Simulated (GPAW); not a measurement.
# A GW chain in GPAW: BN (Fmm2)

Wanted: ground state, empty states, screening and self-energy for BN (Fmm2).

Calculated with GPAW 26.7.0; LDA and many-body steps on it, plane waves.

**1. The starting structure**

It takes space group Fmm2 (No. 42, orthorhombic). The conventional cell has a = 2.503 Å, b = 6.991 Å, c = 4.332 Å, α = 90.00°, β = 90.00°, γ = 90.00°. Nearest to B lie 3 N at 1.44 Å. N has 3 B at 1.44 Å nearest. Farther neighbours and most contacts between anions are not listed.

The cell and positions are those that the Materials Project relaxed with its own functionals (PBE, PBE+U or r2SCAN), kept fixed. This is not the form that BN usually takes at ambient conditions.

**2. Ground state**

This step: GPAW 26.7.0; DFT, LDA, plane waves, PAW.

The ground-state density comes first.

Input file run.py:

```python
import json
import numpy as np
from gpaw.mpi import world
from ase import Atoms
from gpaw import GPAW, PW, FermiDirac

atoms = Atoms(['B', 'N'],
    cell=[[0.0000000000, 3.4953158300, 2.1660912400],
      [1.2516321000, 0.0000000000, 2.1660912400],
      [1.2516321000, 3.4953158300, 0.0000000000]],
    scaled_positions=[[0.0000486500, 0.0000486500, 0.9999513500],
      [0.6666666667, 0.6666666667, 0.3333333333]],
    pbc=(True, True, True))
calc = GPAW(mode=PW(600),
    xc='LDA',
    kpts={'size': (12, 12, 12), 'gamma': True},
    occupations=FermiDirac(0.001),
    nbands=-7,
    convergence={'density': 1e-6, 'bands': -3},
    maxiter=100,
    txt='gs.txt')
atoms.calc = calc
res = {'energy': atoms.get_potential_energy()}
kpts = calc.get_ibz_k_points()
res['kpts'] = kpts
res['eigenvalues'] = [calc.get_eigenvalues(kpt=k) for k in range(len(kpts))]
res['n_electrons'] = calc.get_number_of_electrons()
calc.write('gs.gpw')

if world.rank == 0:
    with open('result.json', 'w') as f:
        json.dump(res, f, default=lambda x: x.tolist())
```

Launch:

```
$ mpirun -n 4 gpaw python run.py
```

Numbers of over 12 decimals in the logs are rounded to 6 here.

The program printed:

```text
__  _  _
 | _ |_)|_||  |
 |__||  | ||/\| - 26.7.0

Input parameters:
  mode=PW(ecut=600.0),
  convergence={'density': 1e-06, 'bands': -3},
  kpts=MonkhorstPack(size=(12, 12, 12), gamma=True),
  maxiter=100,
  nbands=-7,
  occupations=Occupations(name='fermi-dirac', width=0.001, fixmagmom=False),
  xc=XC(name='LDA')
  [... matrices ...]
Diagonalizing LCAO Hamiltonian
Converting LCAO to pw mode

       N

       B

Atoms  # Å, Bohr magnetons
|   | symbol |        x |        y |        z |    initial magnetic moments |
| 0 |      B | 1.251632 | 3.495316 | 0.000211 | ( 0.0000,  0.0000,  0.0000) |
| 1 |      N | 1.251632 | 3.495316 | 2.888122 | ( 0.0000,  0.0000,  0.0000) |

Unit cell  # Å
| periodic |        x |        y |        z |  lengths |    angles |
|      yes | 0.000000 | 3.495316 | 2.166091 | 4.112078 | 80.289625 |
|      yes | 1.251632 | 0.000000 | 2.166091 | 2.501706 | 36.845822 |
|      yes | 1.251632 | 3.495316 | 0.000000 | 3.712656 | 62.864553 |

Number of symmetries: 4
Symmetry operations  # r_c * U_cc + t_c -> r_c
|   | kind |            matrix            |
| 0 |  σ   |  1, 0, 0,  1, 0,-1,  1,-1, 0 |
| 1 |  E   |  1, 0, 0,  0, 1, 0,  0, 0, 1 |
| 2 |  C2  |  0, 1,-1,  1, 0,-1,  0, 0,-1 |
| 3 |  σ   |  0, 1,-1,  0, 1, 0, -1, 1, 0 |

BZ-sampling:
  Number of BZ points: 1728
  Number of IBZ points: 280

  Monkhorst-Pack size: [12, 12, 12]
  Monkhorst-Pack shift: [0.041667, 0.041667, 0.041667]

K-points  # in reciprocal-cell coordinates
|     |                                coordinates |     weight |
|   0 | ( -0.00000000,  -0.00000000,  -0.00000000) | 0.00057870 |
|   1 | ( -0.00000000,   0.08333333,   0.08333333) | 0.00115741 |
|   2 | ( -0.00000000,   0.16666667,   0.16666667) | 0.00115741 |
|   3 | ( -0.00000000,   0.25000000,   0.25000000) | 0.00115741 |
|   4 | ( -0.00000000,   0.33333333,   0.33333333) | 0.00115741 |
|   5 | ( -0.00000000,   0.41666667,   0.41666667) | 0.00115741 |
|   6 | ( -0.00000000,   0.50000000,   0.50000000) | 0.00057870 |
|   7 | (  0.08333333,  -0.41666667,   0.50000000) | 0.00115741 |
|   8 | (  0.08333333,  -0.00000000,   0.08333333) | 0.00115741 |
|   9 | (  0.08333333,   0.08333333,  -0.00000000) | 0.00115741 |
| ... |                                            |            |
| 279 | (  0.50000000,   0.50000000,   0.50000000) | 0.00231481 |

Plane wave coefficients: 650
Cutoff: 600.0 eV

Spin-components: 1 (collinear spins)
Bands:           11
Projectors:      10
Spin-degeneracy: 2
Datatype:        complex128

  Storage: CPU
  Wave functions: 30_800_000 bytes (7_700_000 per core)
  Projectors: 58_800_000 bytes (14_700_000 per core)
  [... matrices ...]
Parallelization:
  kpt:    4
  domain: 1
  band:   1

Density:
  Valence electrons: 8.0
  Components: 1
  Grid points: [24 24 24]
  Charge: 0.0  # |e|

Potential:
  Grid points: [24 24 24]

species:
  B:
    name:    Boron
    Z:       5.0
    valence: 3
    core:    2
    charge:  0.0  # [|e|]
    compensation charges:
      type: gauss
      rc: 0.20  # [Å]
      lmax: 2
    cutoffs:
      filter: 1.14  # [Å]
      core: 1.42  # [Å]
    projectors
    | kind |    occ | energy [eV] | rcut [Å] |
    |   2s |  2.000 |      -9.383 |    0.635 |
    |   2p |  1.000 |      -3.714 |    0.635 |
    |    s |        |      17.828 |    0.635 |
    |    p |        |      23.498 |    0.635 |
    |    d |        |       0.000 |    0.635 |

    Using partial waves for B as LCAO basis

  N:
    name:    Nitrogen
    Z:       7.0
    valence: 5
    core:    2
    charge:  0.0  # [|e|]
    compensation charges:
      type: gauss
      rc: 0.18  # [Å]
      lmax: 2
    cutoffs:
      filter: 1.11  # [Å]
      core: 0.96  # [Å]
    projectors
    | kind |    occ | energy [eV] | rcut [Å] |
    |   2s |  2.000 |     -18.420 |    0.603 |
    |   2p |  3.000 |      -7.237 |    0.529 |
    |    s |        |       8.791 |    0.603 |
    |    p |        |      19.974 |    0.529 |
    |    d |        |       0.000 |    0.577 |

    Using partial waves for N as LCAO basis

Reference energy: -2133.488728  # eV

eigensolver:
  PPCG
  Converge bands: -3
  niter=2

density mixing:
  MSR1-Mixer
  Pratt-step length: 0.05
  Maximum mixing coefficient: 0.75
  Old densities: 10
  SVD Regularization: 0.005
  Good broyden scale: 1.0
  Trust region scale: 1.0
  Backstep threshold: 4.0
  History deletion threshold: 6.0
  Fourier metric: weight=20.0, sigma=0.015

occupation numbers:
  Fermi-Dirac:
    width: 0.0010  # eV

poisson solver:
  ecut: 4800.0  # eV

xc functional:
  name: None

Initialization done in: 4.480 s

convergence criteria:
- Maximum integral of absolute [dens]ity change: 1e-06 electrons / valence electron
- Maximum [total energy] change in last 3 cyles: 0.0005 eV / valence electron
- Maximum integral of absolute [eigenst]ate change: 4e-08 eV^2 / valence electron
maximum number of iterations: 100

SCF iterations
|iter     |     time |      energy | eigst |  dens |
|iter:   1|  |  -20.881798 | +1.47 |       |
|iter:   2|  |  -20.542758 | +0.50 | -0.64 |
|iter:   3|  |  -19.199734 | -0.46 | -0.69 |
|iter:   4|  |  -19.165352 | -2.04 | -1.34 |
|iter:   5|  |  -19.161682 | -2.83 | -1.73 |
|iter:   6|  |  -19.161602c| -4.02 | -2.34 |
|iter:   7|  |  -19.161602c| -6.00 | -3.52 |
|iter:   8|  |  -19.161602c| -7.53c| -4.11 |
|iter:   9|  |  -19.161602c| -8.32c| -5.45 |
|iter:  10|  |  -19.161602c| -9.23c| -6.13c|

Converged in 10 steps
SCF loop duration: 84.133 s (8.413 s/step)
Energy contributions relative to reference atoms: (reference = -2133.488728)
  [... matrices ...]
Energy contributions:
  Kinetic:          16.915594
  Coulomb:         -16.914053
  Zero:             -0.003078
  External:          0.000000
  Xc:              -19.160065
  Entropy:          -0.000000
  Spinorbit:         0.000000
  ----------------------------
  Free energy:     -19.161602
  Extrapolated:    -19.161602

dipole moment: (0.000001, 0.000004, -5.737950)  # |e|*Ang

Fermi level: 3.926
Eigenvalues  # (at kpt = [-0.000, -0.000, -0.000])
| band index |      eig [eV] | occ [0-2] |
|          0 |       -14.313 |     2.000 |
|          1 |        -1.146 |     2.000 |
|          2 |         1.945 |     2.000 |
|          3 |         1.957 |     2.000 |
|          4 |         7.884 |     0.000 |
|          5 |        14.774 |     0.000 |
|          6 |        14.834 |     0.000 |
|          7 |        16.173 |     0.000 |
|          8 |        17.849 |     0.000 |
|          9 |        28.697 |     0.000 |
|         10 |        29.661 |     0.000 |

Gap: 3.651 eV
Transition (v -> c):
  (s=0, k=256, n=3, [0.50, 0.33, -0.17]) -> (s=0, k=6, n=4, [-0.00, 0.50, 0.50])
Direct/indirect transitions are different
Direct gap: 4.409 eV
Transition at: (s=0, k=4, n=3, [-0.00, 0.33, 0.33])
# Writing to gs.gpw (mode='')
  [... matrices ...]
```

Elapsed: 92 s, on 4 MPI ranks of Arm Neoverse N1, shared host; peak memory 0.67 GiB; 3.6 min of CPU time.

Numbers from this step:

```
total energy               : -19.16 eV
gap                        : 3.651 eV
k of the valence top       : 0.5, 0.3333, -0.1667
k of the conduction bottom : 0, 0.5, 0.5
least direct gap           : 4.409 eV
```

The gap is indirect, with the least direct gap 0.76 eV higher.

**3. Bands along the symmetry lines**

The cheap functional maps the bands first; the places of the edges decide which points the dearer methods must see.

Input file run.py:

```python
import json
import numpy as np
from gpaw.mpi import world
from gpaw import GPAW

path = [[0.000000, 0.000000, 0.000000],
    [0.062500, 0.000000, 0.062500],
    [0.125000, 0.000000, 0.125000],
    [0.187500, 0.000000, 0.187500],
    [0.250000, 0.000000, 0.250000],
    [0.312500, 0.000000, 0.312500],
    [0.375000, 0.000000, 0.375000],
    [0.437500, 0.000000, 0.437500],
    [0.500000, 0.000000, 0.500000],
    [0.562500, 0.062500, 0.500000],
    [0.625000, 0.125000, 0.500000],
    [0.687500, 0.187500, 0.500000],
    [0.750000, 0.250000, 0.500000],
    [0.812500, 0.312500, 0.500000],
    [0.875000, 0.375000, 0.500000],
    [0.937500, 0.437500, 0.500000],
    [1.000000, 0.500000, 0.500000],
    [0.937500, 0.500000, 0.437500],
    [0.875000, 0.500000, 0.375000],
    [0.812500, 0.500000, 0.312500],
    [0.750000, 0.500000, 0.250000],
    [0.687500, 0.500000, 0.187500],
    [0.625000, 0.500000, 0.125000],
    [0.562500, 0.500000, 0.062500],
    [0.500000, 0.500000, 0.000000],
    [0.437500, 0.437500, 0.000000],
    [0.375000, 0.375000, 0.000000],
    [0.312500, 0.312500, 0.000000],
    [0.250000, 0.250000, 0.000000],
    [0.187500, 0.187500, 0.000000],
    [0.125000, 0.125000, 0.000000],
    [0.062500, 0.062500, 0.000000],
    [0.000000, 0.000000, 0.000000],
    [0.000000, 0.045691, 0.045691],
    [0.000000, 0.091382, 0.091382],
    [0.000000, 0.137073, 0.137073],
    [0.000000, 0.182764, 0.182764],
    [0.000000, 0.228455, 0.228455],
    [0.000000, 0.274146, 0.274146],
    [0.000000, 0.319838, 0.319838],
    [0.000000, 0.365529, 0.365529],
    [1.000000, 0.634471, 0.634471],
    [1.000000, 0.617662, 0.617662],
    [1.000000, 0.600854, 0.600854],
    [1.000000, 0.584045, 0.584045],
    [1.000000, 0.567236, 0.567236],
    [1.000000, 0.550427, 0.550427],
    [1.000000, 0.533618, 0.533618],
    [1.000000, 0.516809, 0.516809],
    [1.000000, 0.500000, 0.500000],
    [0.500000, 0.000000, 0.500000],
    [0.500000, 0.037677, 0.537677],
    [0.500000, 0.075354, 0.575354],
    [0.500000, 0.113031, 0.613031],
    [0.500000, 0.150707, 0.650707],
    [0.500000, 0.188384, 0.688384],
    [0.500000, 0.226061, 0.726061],
    [0.500000, 0.263738, 0.763738],
    [0.500000, 0.301415, 0.801415],
    [0.500000, 0.698585, 0.198585],
    [0.500000, 0.673762, 0.173762],
    [0.500000, 0.648939, 0.148939],
    [0.500000, 0.624116, 0.124116],
    [0.500000, 0.599293, 0.099293],
    [0.500000, 0.574469, 0.074469],
    [0.500000, 0.549646, 0.049646],
    [0.500000, 0.524823, 0.024823],
    [0.500000, 0.500000, 0.000000],
    [0.000000, 0.000000, 0.000000],
    [0.062500, 0.062500, 0.062500],
    [0.125000, 0.125000, 0.125000],
    [0.187500, 0.187500, 0.187500],
    [0.250000, 0.250000, 0.250000],
    [0.312500, 0.312500, 0.312500],
    [0.375000, 0.375000, 0.375000],
    [0.437500, 0.437500, 0.437500],
    [0.500000, 0.500000, 0.500000]]
calc = GPAW('gs.gpw').fixed_density(kpts=path,
    symmetry='off',
    nbands=14,
    convergence={'bands': 10},
    txt='bands.txt')
res = {}
kpts = calc.get_ibz_k_points()
res['kpts'] = kpts
res['eigenvalues'] = [calc.get_eigenvalues(kpt=k) for k in range(len(kpts))]
res['n_electrons'] = calc.get_number_of_electrons()

if world.rank == 0:
    with open('result.json', 'w') as f:
        json.dump(res, f, default=lambda x: x.tolist())
```

Launch:

```
$ mpirun -n 4 gpaw python run.py
```

The program printed:

```text
Diagonalizing LCAO Hamiltonian
Converting LCAO to pw mode
convergence criteria:
- Maximum integral of absolute [eigenst]ate change: 4e-08 eV^2 / valence electron
maximum number of iterations: 100

SCF iterations
|iter     |     time |      energy | eigst |  dens |
|iter:   1|  |             | +2.16 |       |
|iter:   2|  |             | +0.78 |       |
|iter:   3|  |             | -0.86 |       |
|iter:   4|  |             | -2.49 |       |
|iter:   5|  |             | -4.20 |       |
|iter:   6|  |             | -5.77 |       |
|iter:   7|  |             | -7.29 |       |
|iter:   8|  |             | -8.21c|       |
SCF steps: 8
  __  _  _
 | _ |_)|_||  |
 |__||  | ||/\| - 26.7.0

Input parameters:
  mode=PW(ecut=600.0),
  convergence={'bands': 10},
  gpts=array([24, 24, 24]),
  kpts=KPoints(kpts=array([[0.      , 0.      , 0.      ],
         [0.0625  , 0.      , 0.0625  ],
         [0.125   , 0.      , 0.125   ],
         [0.1875  , 0.      , 0.1875  ],
[...]
[0.      , 0.045691, 0.045691],
         [0.      , 0.091382, 0.091382],
         [0.      , 0.137073, 0.137073],
[...]
[0.5     , 0.549646, 0.049646],
         [0.5     , 0.524823, 0.024823],
[...]
[0.375   , 0.375   , 0.375   ],
         [0.4375  , 0.4375  , 0.4375  ],
         [0.5     , 0.5     , 0.5     ]])),
  maxiter=100,
  nbands=14,
  occupations=Occupations(name='fermi-dirac', width=0.001, fixmagmom=False),
  parallel={},
  symmetry=Symmetry(point_group=False, time_reversal=False),
  xc=XC(name='LDA')
```

Run time: 50 s. Hardware: 4 MPI ranks; peak memory 0.68 GiB.

Numbers from this step:

| Quantity | Value |
| --- | --- |
| gap | 3.579 eV |
| k of the valence top | 0.5, 0.6489, 0.1489 |
| k of the conduction bottom | 1, 0.5, 0.5 |
| least direct gap | 4.419 eV |

The gap is 3.579 eV, −0.073 eV from the run before at this level.

The electronic bands at the labelled points (eV, zero at the top of the highest filled band; v1 is the highest filled band, c1 the lowest empty one):

| point | v4 | v3 | v2 | v1 | c1 | c2 | c3 | c4 |
| --- | --- | --- | --- | --- | --- | --- | --- | --- |
| Γ | -17.75 | -4.59 | -1.50 | -1.48 | 4.44 | 11.33 | 11.39 | 12.73 |
| halfway | -17.65 | -5.53 | -1.49 | -1.49 | 6.57 | 11.34 | 11.35 | 12.50 |
| Y | -17.54 | -6.30 | -1.51 | -1.48 | 9.20 | 11.29 | 11.36 | 11.88 |
| halfway | -16.40 | -5.16 | -4.65 | -3.15 | 7.93 | 10.38 | 13.50 | 15.04 |
| T | -14.48 | -8.93 | -4.33 | -1.56 | 3.58 | 9.81 | 14.03 | 18.20 |
| halfway | -14.53 | -9.03 | -4.32 | -1.10 | 4.42 | 9.68 | 13.23 | 14.49 |
| Z | -14.59 | -9.12 | -4.30 | -0.59 | 5.58 | 9.26 | 11.74 | 13.35 |
| halfway | -16.58 | -5.27 | -3.11 | -3.11 | 6.31 | 9.57 | 11.01 | 15.87 |
| Γ | -17.75 | -4.59 | -1.50 | -1.48 | 4.44 | 11.33 | 11.39 | 12.73 |
| halfway | -15.93 | -6.12 | -4.45 | -2.32 | 7.45 | 7.61 | 12.61 | 14.94 |
| Σ0 | -13.98 | -8.24 | -6.90 | -0.60 | 3.99 | 11.91 | 13.30 | 16.92 |
| jump to U0 | -13.98 | -8.24 | -6.90 | -0.60 | 3.99 | 11.91 | 13.30 | 16.92 |
| halfway | -14.32 | -8.74 | -5.26 | -1.28 | 3.73 | 11.19 | 13.28 | 17.71 |
| T | -14.48 | -8.93 | -4.33 | -1.56 | 3.58 | 9.81 | 14.03 | 18.20 |
| jump to Y | -17.54 | -6.30 | -1.51 | -1.48 | 9.20 | 11.29 | 11.36 | 11.88 |
| halfway | -16.31 | -5.14 | -4.50 | -3.72 | 8.24 | 11.75 | 12.97 | 13.89 |
| C0 | -14.04 | -8.19 | -7.02 | -0.50 | 4.80 | 12.72 | 13.28 | 14.46 |
| jump to A0 | -14.04 | -8.19 | -7.02 | -0.50 | 4.80 | 12.72 | 13.28 | 14.46 |
| halfway | -14.24 | -8.69 | -6.03 | -0.18 | 5.25 | 11.27 | 12.45 | 14.44 |
| Z | -14.59 | -9.12 | -4.30 | -0.59 | 5.58 | 9.26 | 11.74 | 13.35 |
| jump to Γ | -17.75 | -4.59 | -1.50 | -1.48 | 4.44 | 11.33 | 11.39 | 12.73 |
| halfway | -16.56 | -5.22 | -3.38 | -3.12 | 6.71 | 9.28 | 11.00 | 15.81 |
| L | -14.54 | -9.03 | -4.30 | -1.10 | 4.39 | 9.72 | 12.88 | 15.16 |

The electronic bands as a text plot (rows in eV, shown from -8.0 to 9.6 only; labels by their first letter):

```
    9.2 |    +++       ++++ +      +  +      ++          +   + +
    8.5 |   +   +          +                   ++             +
    7.7 |        +                  ++
    7.0 |                  +                     +           ++
    6.3 |  +              + +      +  +           +
    5.6 | +       +     ++   +    +                +   +++  +  +
    4.8 |+             +      ++ +     +            +++   ++    +
    4.1 |          +  +         +       +++
    3.4 |           ++                     ++
    2.6 |
    1.9 |
    1.2 |
    0.4 |
   -0.3 |               **             ***          ******
   -1.0 |             **  *           *   **       *            *
   -1.8 |*******   ***        ****          **            **   *
   -2.5 |      ** *        * **   * **        **  *        ** *
   -3.2 |        *         **     **             *           *
   -4.0 |       * *********  **   *            **        * ** ***
   -4.7 |*       *             *** ***     **   **      * *
   -5.4 | **    **          *         *        ** *    *     *
   -6.2 |   ****                    ** *  *  **  * *
   -6.9 |                  *            **          ***       *
   -7.6 |         *                   *           **           *
         Γ   Y      T    Z      Γ       Σ|UT|Y     C|A  Z|Γ     L
```

**4. Empty states on the mesh, 6×6×6 mesh, 97 bands**

The sums over transitions need many empty states on a uniform mesh; this step solves for them.

Input file run.py:

```python
import json
import numpy as np
from gpaw.mpi import world
from gpaw import GPAW

calc = GPAW('gs.gpw').fixed_density(kpts={'size': (6, 6, 6), 'gamma': True},
    parallel={'domain': 1, 'band': 1},
    txt='nscf.txt')
calc.diagonalize_full_hamiltonian(nbands=97)
calc.write('full.gpw', mode='all')
res = {}
kpts = calc.get_ibz_k_points()
res['kpts'] = kpts
res['eigenvalues'] = [calc.get_eigenvalues(kpt=k) for k in range(len(kpts))]
res['n_electrons'] = calc.get_number_of_electrons()

if world.rank == 0:
    with open('result.json', 'w') as f:
        json.dump(res, f, default=lambda x: x.tolist())
```

Launch:

```
$ mpirun -n 4 gpaw python run.py
```

The program printed:

```text
Diagonalizing LCAO Hamiltonian
Converting LCAO to pw mode
convergence criteria:
- Maximum integral of absolute [eigenst]ate change: 4e-08 eV^2 / valence electron
maximum number of iterations: 100

SCF iterations
|iter     |     time |      energy | eigst |  dens |
|iter:   1|  |             | +1.67 |       |
|iter:   2|  |             | +0.68 |       |
|iter:   3|  |             | -1.06 |       |
|iter:   4|  |             | -2.68 |       |
|iter:   5|  |             | -4.26 |       |
|iter:   6|  |             | -5.67 |       |
|iter:   7|  |             | -7.03 |       |
|iter:   8|  |             | -7.95c|       |
SCF steps: 8
  __  _  _
 | _ |_)|_||  |
 |__||  | ||/\| - 26.7.0

Input parameters:
  mode=PW(ecut=600.0),
  convergence={'density': 1e-06, 'bands': -3},
  gpts=array([24, 24, 24]),
  kpts=MonkhorstPack(size=(6, 6, 6), gamma=True),
  maxiter=100,
  nbands=11,
  occupations=Occupations(name='fermi-dirac', width=0.001, fixmagmom=False),
  parallel={'domain': 1, 'band': 1},
  xc=XC(name='LDA')
Matrix size: 634x634
# Writing to full.gpw (mode='all')
  [... matrices ...]

timing:  # [seconds]
  Total: 14.988  # ━━━━━━━━━━━━━━━━━━━━━━━━━━━━━━━━━━━━━━━━━━━━━━━━━━━━━━━━━━
```

The job ended after 95 s (4 MPI ranks; peak memory 0.83 GiB; 2.3 min of CPU time).

This step gave:

```
gap                                                           : 3.651 eV
k of the valence top                                          : 0.5, 0.3333, -0.1667
k of the conduction bottom                                    : 0, 0.5, 0.5
least direct gap                                              : 4.409 eV
k points computed                                             : 46
lowest point of the top converged band, above the valence top : 146.1959 eV
```

On this mesh the gap is 3.651 eV.

(Part 1 of 2 ends here.)

[Paths, hosts, dates, memory and timing lines, banners, echoed tables and standing remarks are left out of the program output.]

[Logs are printed without paths, hosts, clocks, repeated set-up lines and the standing remarks that a program may print on its own settings, such as how far it seeks lower states.]

[Runs of the session that timed out or met a known fault of the program may be left out.]

[Hosts, paths, dates, database ids (printed as entryN), source tags and the programs' standing remarks are cut or masked in the printed files.]
